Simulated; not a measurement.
# A frame of glassy nearly rigid 91GeO2-6Al2O3-3Sc2O3 (mol %) from 2500 K (102 atoms) under strain: runs compared

How stiff is a frame of glassy nearly rigid 91GeO2-6Al2O3-3Sc2O3 (mol %) from 2500 K (102 atoms)?

Computed with an electronic-structure code: Kohn-Sham DFT, PBE, PAW (set soft_1), plane waves.

### Step 1. The cell as built

The cell holds 102 atoms: 29 Ge, 4 Al, 2 Sc and 67 O. Its edges and angles: a = 11.569 Å, b = 11.569 Å, c = 11.569 Å, α = 90.0°, β = 90.0°, γ = 90.0°. 102 atoms (29 Ge, 4 Al, 2 Sc, 67 O) placed at random at 3.62 g/cm³, melted at 4000 K for 10 ps at fixed volume with the Morse and Coulomb pair potential with partial charges (Pedone, Malavasi, Menziani, Cormack and Segre, J. Phys. Chem. B 110, 11780 (2006)). Snapshot at the end of a hold of 10 ps at 2500 K and fixed volume.

What the set-up can't give: The network of bonds at the start is that of the classical potential that made the cell, and needn't be the one that DFT or experiment would give. Sampling is at Γ alone.

### Step 2. The reference run

The reference is a single point at the end of the relaxation.

Every strained cell starts from the geometry of this run, and its atoms are relaxed with the cell held.

Its input, with most atom lines left out:

```yaml
crystal:
  lattice:
    - [11.332, -0.14699, -0.16938]
    - [-0.14699, 11.33662, -0.26545]
    - [-0.16938, -0.26545, 11.62519]
  atoms:
    - { symbol: Ge, position: [0.07616, 0.65178, 0.92654] }
    - { symbol: Ge, position: [0.89854, 0.5157, 0.10081] }
    - { symbol: Ge, position: [0.73898, 0.37183, 0.58756] }
    - { symbol: Ge, position: [0.53042, 0.24525, 0.03734] }
    - { symbol: Ge, position: [0.80507, 0.53288, 0.36751] }
    - { symbol: Ge, position: [0.67162, 0.09571, 0.20935] }
    - { symbol: Ge, position: [0.19408, 0.22894, 0.60444] }
    [... atom lines 8 to 102 left out ...]
kpoints:
  mp_grid: { grid: [1, 1, 1] }
hamiltonian:
  xc: pbe
  pseudopotentials: { kind: paw, paw: { folder: soft_1 } }
scf:
  occupations: { method: fermi_dirac, width: 0.215 }
output:
  forces: true
  stress: true
  populations: true
  dos:
    method: { smearing: { sigma: 0.08 } }
    de: 0.1
    projected: { site_lists: { Al: [Al], Ge: [Ge], O: [O], Sc: [Sc] } }
  eigenvalues: true
  write_density: true
  write_potential: true
  volumetric_format: npy
```

| Item | Value |
| --- | --- |
| free energy per atom | -1656.9146 eV/atom |
| r.m.s. force component | 0.00831 eV/Å |
| pressure | -0.02348 GPa |

Filled and empty levels are parted by 2.35 eV (at Γ alone); a semilocal functional tends to put such gaps too low. In a disordered cell it changes from sample to sample, and tail or defect levels can set it.

### Step 3. The runs

Each row is one run, on 4 threads of Arm Neoverse V2, shared host. The free energy is the program's total, comparable only between runs with the same functional, potentials and atoms.

| run | atoms | outcome | ionic steps, all passes | free energy (eV) | time | host memory (GiB) |
| --- | --- | --- | --- | --- | --- | --- |
| Single point at the start | 102 | converged | - | -168967.076 | 31 s | 2.5 |
| Cell and atoms relaxed | 102 | converged | 26 | -169005.290 | 9.8 min | 2.5 |
| Single point at the relaxed geometry | 102 | converged | - | -169005.290 | 42 s | 2.5 |
| Volume -3 % | 102 | converged | 13 | -169005.151 | 5.3 min | 2.4 |
| Volume +3 % | 102 | converged | 7 | -169005.076 | 3.1 min | 2.5 |
| Volume -6 % | 102 | converged | 14 | -169004.593 | 5.3 min | 2.3 |
| Volume +6 % | 102 | cut at the time limit | 20 | -169004.906 | 8.8 min | 2.5 |
| Volume -10 % | 102 | cut at the time limit | 14 | -169003.157 | 5.3 min | 2.2 |
| Stretched by 1 % along x | 102 | converged | 3 | -169005.235 | 79 s | 2.4 |

In some runs the program notes that the SCF threshold is loose for the stress.

### Step 4. Pressure against volume

Atoms are relaxed at each volume, in the scaled cell.

```csv
volume change (%),volume (Å³/atom),energy change (meV/atom),pressure (GPa),largest move on relaxing (Å),bonds,gap (eV)
-6,13.750,6.83,2.75,0.85,149,2.34
-3,14.189,1.37,1.23,0.68,149,2.31
+0,14.628,0.00,-0.02,-,147,2.35
+3,15.067,2.10,-1.41,0.12,147,2.28
```

### Step 5. Uniaxial strain and shear

Stress (GPa, compression positive) less that of the relaxed cell, atoms relaxed:

| strain | xx | yy | zz | xy | energy change (meV/atom) |
| --- | --- | --- | --- | --- | --- |
| stretched by 1 % along x | -1.041 | -0.366 | -0.413 | 0.000 | 0.54 |

### Step 6. Findings

The bulk modulus, from the slope of pressure against ln V over the three points nearest the relaxed volume, is 43.9 GPa; between neighbouring points the slope runs 48, 41 and 47 GPa from the smallest volume up, without a steady fall, so no pressure derivative is given. The count of bonds runs from 147 to 149 over the series, so at some points contacts cross the cutoffs. At -6 % and -3 % some atom moved by over 0.5 Å on relaxing, so those points may sit in another local minimum. The gap goes from 2.34 eV at the smallest volume to 2.28 eV at the largest, not monotonically (lowest 2.28, highest 2.35 eV), on the run's k-points.

**Limits.** The reference ran with fermi-dirac smearing of 0.215 eV, but 4 of the 4 strained cells with fixed occupations. Strains are finite and relaxations stop at the force tolerance of the input, which can leave moduli too stiff; they are those of a static cell at zero temperature. Volumes are changed with the cell's shape held, so in an anisotropic solid the modulus lies over the one under free hydrostatic load. The program notes that the SCF threshold of the relaxations is loose for the stress.

The DFT runs together took 40 min of wall time.

[Logs are printed without paths, hosts, clocks, repeated set-up lines and the standing remarks that a program may print on its own settings, such as how far it seeks lower states.]

[Hosts, paths, dates, database ids (printed as entryN), source tags and the programs' standing remarks are cut or masked in the printed files.]
